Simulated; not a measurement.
# Collinear magnetic orders of CrWO4

A self-consistent run ends on one state, which hangs on the start. Several orders of CrWO4 are therefore started and their energies compared.

Main program and level: unnamed code; PBEsol with U = 3.5 eV on Cr d; plane-wave spin-polarised DFT, collinear, default PAW files, self-consistent single point.

### Step 1. Set-up

The structure is orthorhombic, space group Cmmm (No. 65). Conventional cell: a = 6.473 Å, b = 6.708 Å, c = 2.924 Å, α = 90.00°, β = 90.00°, γ = 90.00°. Cr has 6 O at 1.97 to 1.98 Å nearest. Nearest to W lie 6 O at 1.91 to 2.01 Å. O has 1 Cr at 1.98 Å and 2 W at 2.01 Å nearest. O has 1 W at 1.91 Å and 2 Cr at 1.97 Å nearest. Farther neighbours and most contacts between anions are not listed.

### Step 2. Run 1 (ferro +)

The density is converged from the given moments; the state reached depends on that start.

All moments start parallel, the simplest order.

Input file input.yaml:

```yaml
crystal:
  lattice:
    - [3.236317236, -3.3540971171, 0.0]
    - [3.236317236, 3.3540971171, 0.0]
    - [0.0, 0.0, 2.9235175399]
  atoms:
    - { symbol: Cr, position: [0.5, 0.5, 0.5], spin: 3.0 }
    - { symbol: W, position: [0.0, 0.0, 0.0] }
    - { symbol: O, position: [0.79530282, 0.20469717, 0.5] }
    - { symbol: O, position: [0.20469717, 0.79530282, 0.5] }
    - { symbol: O, position: [0.70493355, 0.70493355, 0.0] }
    - { symbol: O, position: [0.29506645, 0.29506645, 0.0] }
magnetization:
  spin_polarized: true
kpoints:
  mp_grid: { grid: [6, 6, 10] }
hamiltonian:
  xc: pbesol
  hubbard:
    sites: [{ species: Cr, l: d, u_eff: 3.5 }]
    projectors: ortho-atomic
scf:
  occupations: { method: fermi_dirac, width: 0.1 }
checkpoint:
  write: ground.run
  compress: false
  write_wavefunctions: false
  write_every: 100000
```

Run with:

```bash
$ dft run input.yaml --threads 4 --pin off --max-ram 8192MiB --backend cpu --events-out ev --progress --plain --runs-dir out
```

Numbers of over 12 decimals in the logs are rounded to 6 here.

The log of the run:

```text
Engine: dft, aarch64-unknown-linux-gnu
Pseudopotentials: kind: paw
Pseudopotential: Cr, paw, valence charge 14, recommended cutoff 420 eV (normal), Cr.paw
Pseudopotential: W, paw, valence charge 14, recommended cutoff 420 eV (normal), W.paw
Pseudopotential: O, paw, valence charge 6, recommended cutoff 420 eV (normal), O.paw
Functional definition: PBEsol
  exchange = pbesol_x
  correlation = pbesol_c
Crystal: 6 atoms, lattice volume = 63.469 Å³
Basis set: ecut = 420 eV, 1241 PW (Γ)
Bands: 34, of which v1, the nominal top of the filled ones, is band 26 counted from 1 (25 counted from 0)
Symmetry: 8 space group operations
Space group: Cmmm (ITA 65), of the structure as read, at distance tolerance 4.0e-5 Å
Magnetic group: BNS 65.481 (UNI 579), of the structure as read, at distance tolerance 4.0e-5 Å
k-points: 78 of 360
Non-local potential: Cr, projectors of the file, l = 0: 3, l = 1: 2, l = 2: 3, l = 3: 1
Non-local potential: W, projectors of the file, l = 0: 3, l = 1: 2, l = 2: 2, l = 3: 1
Non-local potential: O, projectors of the file, l = 0: 2, l = 1: 2, l = 2: 1
PAW form: soft (Blöchl's): semilocal exchange-correlation on the pseudo side does not see the compensation charge
PAW frozen core: Cr, regenerated for the run's functional, and the local potential with it (the file was generated under x = pbe(κ = 0.804, μ = 0.219515), c = pbe(β = 0.066725))
PAW frozen core: W, regenerated for the run's functional, and the local potential with it (the file was generated under x = pbe(κ = 0.804, μ = 0.219515), c = pbe(β = 0.066725))
PAW frozen core: O, regenerated for the run's functional, and the local potential with it (the file was generated under x = pbe(κ = 0.804, μ = 0.219515), c = pbe(β = 0.066725))
PAW one-centre angular grid: Cr, 590 points (default); XC on 64 Gauss nodes
PAW one-centre angular grid: W, 590 points (default); XC on 64 Gauss nodes
PAW one-centre angular grid: O, 110 points (default); XC on 64 Gauss nodes
Initial density: superposition of atomic densities (chi_scale 0.1, normalization cell, long waves kept (reshape's long-wave potential 0.05 eV rms))
Starting moments: Σ|m| = 3 μB on 1 of 6 sites
Initial wavefunctions: pseudopotential atomic-orbital guess
Functional: x = pbesol(κ = 0.804, μ = 0.123457), c = pbesol(β = 0.046)
SCF iter   1: F=—  HF=-15851.261005 eV  |F-HF|=—  |Δ(HF+E_count)|=         —  Δρ=9.34e-2 (↑9.34e-2 ↓5.70e-2)  dr2=2.36e1  dr2_m=7.29e-1  M=4.000 μB ∫|m|=4.085 μB  β_m=1.00  ethr=3.10e-3  ⟨swp⟩=5.8  Hψ=21057  notcnv=0  defer=9
preconditioner: auto → Kerker (q_TF=auto, 2.639 Å⁻¹)  [metal: Δε(μ)=0.011 eV  Ē_g=11.800 eV  σ=0.100 eV  W_gap=0.03  n_scr=18 (ndim 8)  ℏωp=28.0 eV  f_vac=0.000  D(μ)=2.38/eV (n_scr^D=18)]
spin=Collinear: Kerker preconditioning applied to the charge; magnetization (m = ρ↑ − ρ↓) channel mixes plain (no charge-response kernel on spin).
SCF iter   2: F=—  HF=-15848.723478 eV  |F-HF|=—  |Δ(HF+E_count)|=    2.54e0  Δρ=3.47e-2 (↑3.10e-2 ↓3.47e-2)  dr2=3.89e0  dr2_m=1.48e-1  M=3.565 μB ∫|m|=3.854 μB  β_m=0.30  ethr=3.10e-3  ⟨swp⟩=2.8  Hψ=11642  notcnv=0  defer=162
SCF iter   3: F=—  HF=-15848.678300 eV  |F-HF|=—  |Δ(HF+E_count)|=   4.52e-2  Δρ=3.26e-2 (↑3.26e-2 ↓1.96e-2)  dr2=5.25e-1  dr2_m=2.33e-1  M=3.359 μB ∫|m|=3.708 μB  β_m=0.30  ethr=3.10e-3  ⟨swp⟩=2.6  Hψ=8007  notcnv=0  defer=120
SCF iter   4: F=—  HF=-15848.909192 eV  |F-HF|=—  |Δ(HF+E_count)|=   2.31e-1  Δρ=1.82e-2 (↑1.82e-2 ↓1.33e-2)  dr2=1.11e-1  dr2_m=1.08e-1  M=3.338 μB ∫|m|=3.689 μB  β_m=0.30  ethr=1.01e-3  ⟨swp⟩=2.1  Hψ=10861  notcnv=0  defer=118
SCF iter   5: F=—  HF=-15849.048060 eV  |F-HF|=—  |Δ(HF+E_count)|=   1.39e-1  Δρ=1.13e-2 (↑1.13e-2 ↓1.03e-2)  dr2=2.15e-2  dr2_m=6.33e-2  M=3.313 μB ∫|m|=3.651 μB  β_m=0.30  ethr=2.13e-4  ⟨swp⟩=2.1  Hψ=9269  notcnv=0  defer=118
SCF iter   6: F=—  HF=-15849.126165 eV  |F-HF|=—  |Δ(HF+E_count)|=   7.81e-2  Δρ=9.92e-3 (↑9.92e-3 ↓7.81e-3)  dr2=1.94e-2  dr2_m=4.24e-2  M=3.294 μB ∫|m|=3.618 μB  β_m=0.30  ethr=4.14e-5  ⟨swp⟩=2.0  Hψ=5884  notcnv=0  defer=118
SCF iter   7: F=—  HF=-15849.175803 eV  |F-HF|=—  |Δ(HF+E_count)|=   4.96e-2  Δρ=7.85e-3 (↑2.98e-3 ↓7.85e-3)  dr2=3.22e-2  dr2_m=1.33e-2  M=3.306 μB ∫|m|=3.621 μB  β_m=1.00  ethr=3.72e-5  ⟨swp⟩=2.0  Hψ=10118  notcnv=0  defer=118
SCF iter   8: F=—  HF=-15849.199421 eV  |F-HF|=—  |Δ(HF+E_count)|=   2.36e-2  Δρ=2.06e-3 (↑2.06e-3 ↓1.56e-3)  dr2=1.06e-3  dr2_m=1.76e-3  M=3.278 μB ∫|m|=3.581 μB  β_m=0.30  ethr=3.72e-5  ⟨swp⟩=2.0  Hψ=10538  notcnv=0  defer=118
SCF iter   9: F=—  HF=-15849.213231 eV  |F-HF|=—  |Δ(HF+E_count)|=   1.38e-2  Δρ=1.94e-3 (↑1.94e-3 ↓1.38e-3)  dr2=4.61e-4  dr2_m=1.57e-3  M=3.272 μB ∫|m|=3.563 μB  β_m=0.30  ethr=2.04e-6  ⟨swp⟩=2.0  Hψ=9000  notcnv=0  defer=118
Mixer restart at iter 9: flushing history
spin-set hold released at iteration 9 (site moments contracting): the magnetisation degrees of freedom join the quasi-Newton model from the next iteration; the mixer history was flushed
SCF iter  10: F=—  HF=-15849.221231 eV  |F-HF|=—  |Δ(HF+E_count)|=   8.00e-3  Δρ=2.15e-3 (↑2.15e-3 ↓1.21e-3)  dr2=1.18e-3  dr2_m=1.59e-3  M=3.264 μB ∫|m|=3.546 μB  β_m=0.56  ethr=8.87e-7  ⟨swp⟩=2.0  Hψ=7081  notcnv=0  defer=118
SCF iter  11: F=—  HF=-15849.233025 eV  |F-HF|=—  |Δ(HF+E_count)|=   1.18e-2  Δρ=9.49e-4 (↑5.66e-4 ↓9.49e-4)  dr2=3.70e-4  dr2_m=1.97e-4  M=3.245 μB ∫|m|=3.493 μB  β_m=0.63  ethr=8.87e-7  ⟨swp⟩=2.6  Hψ=10404  notcnv=0  defer=118
SCF iter  12: F=—  HF=-15849.233216 eV  |F-HF|=—  |Δ(HF+E_count)|=   1.92e-4  Δρ=7.13e-4 (↑7.13e-4 ↓3.23e-4)  dr2=3.12e-4  dr2_m=1.40e-4  M=3.240 μB ∫|m|=3.479 μB  β_m=0.70  ethr=7.12e-7  ⟨swp⟩=2.0  Hψ=9054  notcnv=0  defer=118
SCF iter  13: F=—  HF=-15849.233251 eV  |F-HF|=—  |Δ(HF+E_count)|=   3.43e-5  Δρ=2.23e-4 (↑1.09e-4 ↓2.23e-4)  dr2=2.31e-5  dr2_m=1.32e-5  M=3.239 μB ∫|m|=3.473 μB  β_m=0.84  ethr=6.00e-7  ⟨swp⟩=2.0  Hψ=6454  notcnv=0  defer=118
SCF iter  14: F=—  HF=-15849.233260 eV  |F-HF|=—  |Δ(HF+E_count)|=   9.70e-6  Δρ=8.62e-5 (↑8.62e-5 ↓4.13e-5)  dr2=6.53e-6  dr2_m=6.69e-7  M=3.239 μB ∫|m|=3.470 μB  β_m=0.75  ethr=4.44e-8  ⟨swp⟩=2.3  Hψ=8316  notcnv=0  defer=118
SCF iter  15: F=—  HF=-15849.233259 eV  |F-HF|=—  |Δ(HF+E_count)|=   1.04e-6  Δρ=1.85e-5 (↑1.85e-5 ↓1.29e-5)  dr2=4.85e-7  dr2_m=6.51e-8  M=3.238 μB ∫|m|=3.469 μB  β_m=0.88  ethr=1.26e-8  ⟨swp⟩=2.1  Hψ=8861  notcnv=0  defer=118
SCF iter  16: F=—  HF=-15849.233260 eV  |F-HF|=—  |Δ(HF+E_count)|=   1.10e-7  Δρ=8.44e-6 (↑8.44e-6 ↓5.87e-6)  dr2=1.58e-7  dr2_m=4.70e-9  M=3.238 μB ∫|m|=3.469 μB  β_m=0.94  ethr=9.33e-10  ⟨swp⟩=1.9  Hψ=8092  notcnv=0  defer=118
SCF iter  17: F=-15849.233260 eV  HF=-15849.233260 eV  |F-HF|=3.77e-9  |Δ(HF+E_count)|=   4.68e-9  Δρ=2.63e-6 (↑2.63e-6 ↓2.04e-6)  dr2=9.91e-9  dr2_m=3.23e-10  M=3.238 μB ∫|m|=3.469 μB  ethr=1.92e-10  ⟨swp⟩=2.0  Hψ=9843  notcnv=0
SCF 1 converged in 17 iterations: F = -15849.233260 eV  dr2 = 9.91e-9
  greatest PAW one-centre occupation: 1.000 electrons in one spin orbital (limit 2), on the Cr atom at site 0 (counted from 0), in its partial waves of l = 0
SCF converged after 17 iterations
Magnetization: 3.2381 μB (27.6191 up, 24.3809 down)
Absolute magnetization: 3.4735 μB (∫|ρ↑−ρ↓|, with the PAW one-centre terms)
Spin contamination: 0.0486 ħ² per cell (⟨S²⟩ above its minimum at these occupations)
Per-site moments (μB) at R_I (Å): [(2.493344, 0.814229), (0.103128, 0.787816), (-0.015308, 0.817141), (-0.015308, 0.817141), (-0.023313, 0.787816), (-0.023313, 0.787816)]
Free energy (F): -15849.233260 eV
Harris-Foulkes:  -15849.233260 eV  (|F-HF|=3.77e-9)
Internal energy: -15849.195646 eV  (E = F + TS)
E sigma→0 (E₀):  -15849.214453 eV
Entropy (-TS):   -0.037613 eV (-6.269 meV/atom)
Fermi energy:    12.670299 eV
--- Per-component energies (eV) ---
  E_band       = -441.985363
  E_kinetic    = 1485.988578
  E_local      = -3831.349173  (includes V_loc(G=0)·N_el)
  E_nonlocal   = 276.375941
  E_hartree    = 1461.319179
  E_xc         = -691.378427
  E_vxc        = -785.037681  (∫ρ·V_xc dr)
  E_hubbard    = 1.883175  (on-site DFT+U / exact-exchange correction)
  E_vhub       = -3.801924  (the Hubbard potential's part of the band-sum identity)
  E_paw        = -10212.418608  (= ΣΔE_a)
  E_vpaw       = -506.809072  (= ΣTr[D̂ρ^β])
  E_aug_tail   = 0.010033  (compensation charges beyond the density's cutoff)
  E_ewald      = -4340.149288
  E_core_change = 0.522943  (= ΣΔE_core)
  E_smearing   = -0.037613  (= −TS)
  E_closure    = -0.000000  (closes the sum)
  Σ components = -15849.233260   (vs F -15849.233260, Δ=0.00e0)
Occupation matrices written to <dir>
```

The job ended after 10 s (4 threads of Arm Neoverse V2, shared host; peak memory 0.39 GiB; 28 s of CPU time).

The column dr2 measures how far the density is from self-consistency, as an energy; F and HF (Harris–Foulkes) agree once it is small.

Site moment by atom:

| atom | site moment (μB) |
| --- | --- |
| Cr1 | 2.49 |
| W2 | 0.10 |
| O3 | -0.02 |
| O4 | -0.02 |
| O5 | -0.02 |
| O6 | -0.02 |

The run ends ferromagnetic, with moments up to 2.49 μB.

### Step 3. Order 2, typed as antiferro q=(0,1/2,1/2) +−

Wavevectors q are in fractions of the reciprocal vectors of the first cell as typed.

Now an order with opposed moments, at the same cutoff and smearing.

To compare like with like, the orbital state of the lowest run so far is carried over.

The cell is doubled to 12 atoms to hold this order.

Input file input.yaml:

```yaml
crystal:
  lattice:
    - [3.236317236, -3.3540971171, 0.0]
    - [6.472634472, 6.7081942342, 0.0]
    - [3.236317236, 3.3540971171, 2.9235175399]
  atoms:
    - { symbol: Cr, position: [0.5, 0.0, 0.5], spin: 3.0 }
    - { symbol: Cr, position: [0.5, 0.5, 0.5], spin: -3.0 }
    - { symbol: W, position: [0.0, 0.0, 0.0] }
    - { symbol: W, position: [0.0, 0.5, 0.0] }
    - { symbol: O, position: [0.79530282, 0.852348585, 0.5] }
    - { symbol: O, position: [0.79530282, 0.352348585, 0.5] }
    - { symbol: O, position: [0.20469717, 0.14765141, 0.5] }
    - { symbol: O, position: [0.20469717, 0.64765141, 0.5] }
    - { symbol: O, position: [0.70493355, 0.352466775, 0.0] }
    - { symbol: O, position: [0.70493355, 0.852466775, 0.0] }
    - { symbol: O, position: [0.29506645, 0.147533225, 0.0] }
    - { symbol: O, position: [0.29506645, 0.647533225, 0.0] }
magnetization:
  spin_polarized: true
kpoints:
  mp_grid: { grid: [6, 6, 12] }
hamiltonian:
  xc: pbesol
  hubbard:
    occupation_matrices:
      a0_more:
        matrix:
          - [0.8267, 0.0, 0.0, -0.27, 0.0]
          - [0.0, 0.3536, 0.0, 0.0, 0.0]
          - [0.0, 0.0, 0.9745, 0.0, 0.0]
          - [-0.27, 0.0, 0.0, 0.5351, 0.0]
          - [0.0, 0.0, 0.0, 0.0, 0.9714]
      a0_less:
        matrix:
          - [0.1132, 0.0, 0.0, 0.0707, 0.0]
          - [0.0, 0.2213, 0.0, 0.0, 0.0]
          - [0.0, 0.0, 0.0752, 0.0, 0.0]
          - [0.0707, 0.0, 0.0, 0.1777, 0.0]
          - [0.0, 0.0, 0.0, 0.0, 0.0761]
    sites:
      - { site: 0, l: d, u_eff: 3.5, starting_ns: [{ spin: up, occupation_matrix: a0_more }, { spin: down, occupation_matrix: a0_less }] }
      - { site: 1, l: d, u_eff: 3.5, starting_ns: [{ spin: up, occupation_matrix: a0_less }, { spin: down, occupation_matrix: a0_more }] }
    projectors: ortho-atomic
scf:
  occupations: { method: fermi_dirac, width: 0.1 }
  lower_state_search: "off"
checkpoint:
  write: ground.run
  compress: false
  write_wavefunctions: false
  write_every: 100000
output:
  write_density: true
  write_potential: true
  elf: true
  volumetric_format: npy
```

The log of the run:

```text
[...]
Crystal: 12 atoms, lattice volume = 126.938 Å³
Basis set: ecut = 420 eV, 2489 PW (Γ)
Bands: 67, of which v1, the nominal top of the filled ones, is band 52 counted from 1 (51 counted from 0)
Symmetry: 4 space group operations
[...]
k-points: 134 of 432
[...]
Starting moments: Σ|m| = 6 μB on 2 of 12 sites
Starting magnetic order: antiferromagnet; a translation exchanges its spin sublattices: spin-degenerate at every k-point
[...]
SCF iter   1: F=—  HF=-31702.563922 eV  |F-HF|=—  |Δ(HF+E_count)|=         —  Δρ=6.85e-2 (↑6.85e-2 ↓6.85e-2)  dr2=3.84e1  dr2_m=8.60e-1  M=0.000 μB ∫|m|=7.358 μB  β_m=1.00  ethr=3.10e-3  ⟨swp⟩=5.9  Hψ=31143  notcnv=0  defer=85
[...]
SCF iter  15: F=-31698.485610 eV  HF=-31698.485610 eV  |F-HF|=4.86e-8  |Δ(HF+E_count)|=   3.25e-8  Δρ=4.60e-6 (↑4.60e-6 ↓4.60e-6)  dr2=8.48e-8  dr2_m=7.75e-9  M=0.000 μB ∫|m|=6.473 μB  ethr=9.62e-11  ⟨swp⟩=8.5  Hψ=28401  notcnv=0
SCF 1 converged in 15 iterations: F = -31698.485610 eV  dr2 = 8.48e-8
[...]
SCF converged after 15 iterations
Magnetization: 0.0000 μB (52.0000 up, 52.0000 down)
Absolute magnetization: 6.4893 μB (∫|ρ↑−ρ↓|, with the PAW one-centre terms)
[...]
Per-site moments (μB) at R_I (Å): [(2.464776, 0.814229), (-2.464776, 0.814229), (1.3805107108286175e-16, 0.787816), (-1.4370785782345665e-16, 0.787816), (-0.025902, 0.817141), (0.025902, 0.817141), (-0.025902, 0.817141), (0.025902, 0.817141), (6.261458913309612e-17, 0.787816), (-8.995277204065404e-17, 0.787816), (-2.2319503237312172e-17, 0.787816), (8.993417361098917e-18, 0.787816)]
Free energy (F): -31698.485610 eV
[...]
Internal energy: -31698.403877 eV  (E = F + TS)
E sigma→0 (E₀):  -31698.444743 eV
Entropy (-TS):   -0.081733 eV (-6.811 meV/atom)
Fermi energy:    12.688190 eV
[...]
--- Specified on-site occupations, and those of the state reported ---
  electrons in the specified blocks: 8.6496 specified, 8.6544 found
  site 1 (l=d) ↓: largest change of an orbital's occupation 0.0155; electrons 3.6613 specified, 3.6440 found; spectral distance 0.0164
  site 0 (l=d) ↑: largest change of an orbital's occupation 0.0155; electrons 3.6613 specified, 3.6440 found; spectral distance 0.0164
[...]
--- Band table (eV; the first three rows and the last of 268) ---
  k-point 0 ↑: bands = [... 48 lower, 9.7005, 9.7531, 10.4783, 11.1787, 12.5930, 13.1203, 13.3761, 14.1724, ... 11 higher]
  k-point 1 ↑: bands = [... 48 lower, 9.9223, 10.0028, 10.4047, 11.4266, 12.7037, 13.1498, 13.4574, 14.2161, ... 11 higher]
  k-point 2 ↑: bands = [... 48 lower, 10.1626, 10.1722, 10.3491, 11.9106, 12.9828, 13.2431, 13.6423, 13.9746, ... 11 higher]
  k-point 133 ↓: bands = [... 48 lower, 9.8734, 10.1207, 10.6162, 11.5800, 13.1860, 13.2870, 13.3844, 14.4243, ... 11 higher]
Occupation matrices written to <dir>
```

Run time: 30 s. Hardware: 4 threads; peak memory 1.7 GiB.

Site moment by atom:

```csv
atom,site moment (μB)
Cr1,2.46
Cr2,-2.46
W3,0.00
W4,0.00
O5,-0.03
O6,0.03
O7,-0.03
O8,0.03
O9,0.00
O10,0.00
O11,0.00
O12,0.00
```

The run ends antiferromagnetic, with moments up to 2.46 μB, 1.59 meV an atom below the first run in free energy.

### Step 4. Start 3: antiferro q=(0,1/2,0) +−

The density is converged from the given moments; the state reached depends on that start.

The shells start from the occupation matrices of the lowest run so far, in the hope that the orders share one orbital state.

The cell is doubled to 12 atoms to hold this order.

This run holds the same structure in another cell (c 5.502 → 2.924 Å, α 32.1 → 90.0°, β 91.7 → 90.0°).

Input file input.yaml:

```yaml
crystal:
  lattice:
    - [3.236317236, -3.3540971171, 0.0]
    - [6.472634472, 6.7081942342, 0.0]
    - [0.0, 0.0, 2.9235175399]
  atoms:
    - { symbol: Cr, position: [0.5, 0.25, 0.5], spin: 3.0 }
    - { symbol: Cr, position: [0.5, 0.75, 0.5], spin: -3.0 }
    - { symbol: W, position: [0.0, 0.0, 0.0] }
    - { symbol: W, position: [0.0, 0.5, 0.0] }
    - { symbol: O, position: [0.79530282, 0.102348585, 0.5] }
    - { symbol: O, position: [0.79530282, 0.602348585, 0.5] }
    - { symbol: O, position: [0.20469717, 0.39765141, 0.5] }
    - { symbol: O, position: [0.20469717, 0.89765141, 0.5] }
    - { symbol: O, position: [0.70493355, 0.352466775, 0.0] }
    - { symbol: O, position: [0.70493355, 0.852466775, 0.0] }
    - { symbol: O, position: [0.29506645, 0.147533225, 0.0] }
    - { symbol: O, position: [0.29506645, 0.647533225, 0.0] }
magnetization:
  spin_polarized: true
kpoints:
  mp_grid: { grid: [6, 3, 10] }
hamiltonian:
  xc: pbesol
  hubbard:
    occupation_matrices:
      a0_more:
        matrix:
          - [0.8148, 0.0, 0.0, -0.2725, 0.0007]
          - [0.0, 0.3382, 0.0013, 0.0, 0.0]
          - [0.0, 0.0013, 0.973, 0.0, 0.0]
          - [-0.2725, 0.0, 0.0, 0.5483, 0.0007]
          - [0.0007, 0.0, 0.0, 0.0007, 0.9697]
      a0_less:
        matrix:
          - [0.1109, 0.0, 0.0, 0.0693, 0.0002]
          - [0.0, 0.2282, 0.0004, 0.0, 0.0]
          - [0.0, 0.0004, 0.0755, 0.0, 0.0]
          - [0.0693, 0.0, 0.0, 0.1863, 0.0007]
          - [0.0002, 0.0, 0.0, 0.0007, 0.0823]
    sites:
      - { site: 0, l: d, u_eff: 3.5, starting_ns: [{ spin: up, occupation_matrix: a0_more }, { spin: down, occupation_matrix: a0_less }] }
      - { site: 1, l: d, u_eff: 3.5, starting_ns: [{ spin: up, occupation_matrix: a0_less }, { spin: down, occupation_matrix: a0_more }] }
    projectors: ortho-atomic
scf:
  occupations: { method: fermi_dirac, width: 0.1 }
  lower_state_search: "off"
checkpoint:
  write: ground.run
  compress: false
  write_wavefunctions: false
  write_every: 100000
```

The log of the run:

```text
[...]
Crystal: 12 atoms, lattice volume = 126.938 Å³
Basis set: ecut = 420 eV, 2481 PW (Γ)
Bands: 67, of which v1, the nominal top of the filled ones, is band 52 counted from 1 (51 counted from 0)
Symmetry: 4 space group operations
[...]
k-points: 60 of 180
[...]
Starting moments: Σ|m| = 6 μB on 2 of 12 sites
[...]
Free energy (F): -31698.454582 eV
[...]
Internal energy: -31698.360232 eV  (E = F + TS)
E sigma→0 (E₀):  -31698.407407 eV
Entropy (-TS):   -0.094349 eV (-7.862 meV/atom)
Fermi energy:    12.746779 eV
[...]
--- Specified on-site occupations, and those of the state reported ---
  electrons in the specified blocks: 8.6544 specified, 8.6492 found
[...]
Occupation matrices written to <dir>
[key lines of the parts left out:]
SCF converged after 15 iterations
Magnetization: 0.0000 μB (52.0000 up, 52.0000 down)
```

The job ended after 13 s (4 threads; peak memory 0.97 GiB).

Site moment by atom:

| atom | site moment (μB) |
| --- | --- |
| Cr1 | 2.47 |
| Cr2 | -2.47 |
| W3 | 0.00 |
| W4 | 0.00 |
| O5 | -0.03 |
| O6 | 0.03 |
| O7 | -0.03 |
| O8 | 0.03 |
| O9 | -0.04 |
| O10 | 0.04 |
| O11 | -0.04 |
| O12 | 0.04 |

The run ends antiferromagnetic, with moments up to 2.47 μB, 0.995 meV an atom above the first run in free energy.

[end of part 1 of 2]

[Logs and program files are shortened in this print: banners, set-up blocks, solver, clock and traceback lines can be left out without a mark of their own.]

[Logs are printed without paths, hosts, clocks, repeated set-up lines and the standing remarks that a program may print on its own settings, such as how far it seeks lower states.]

[Hosts, paths, dates, database ids (printed as entryN), source tags and the programs' standing remarks are cut or masked in the printed files.]

[Where a cell is said to come from a database of computed structures, the database is the Materials Project.]
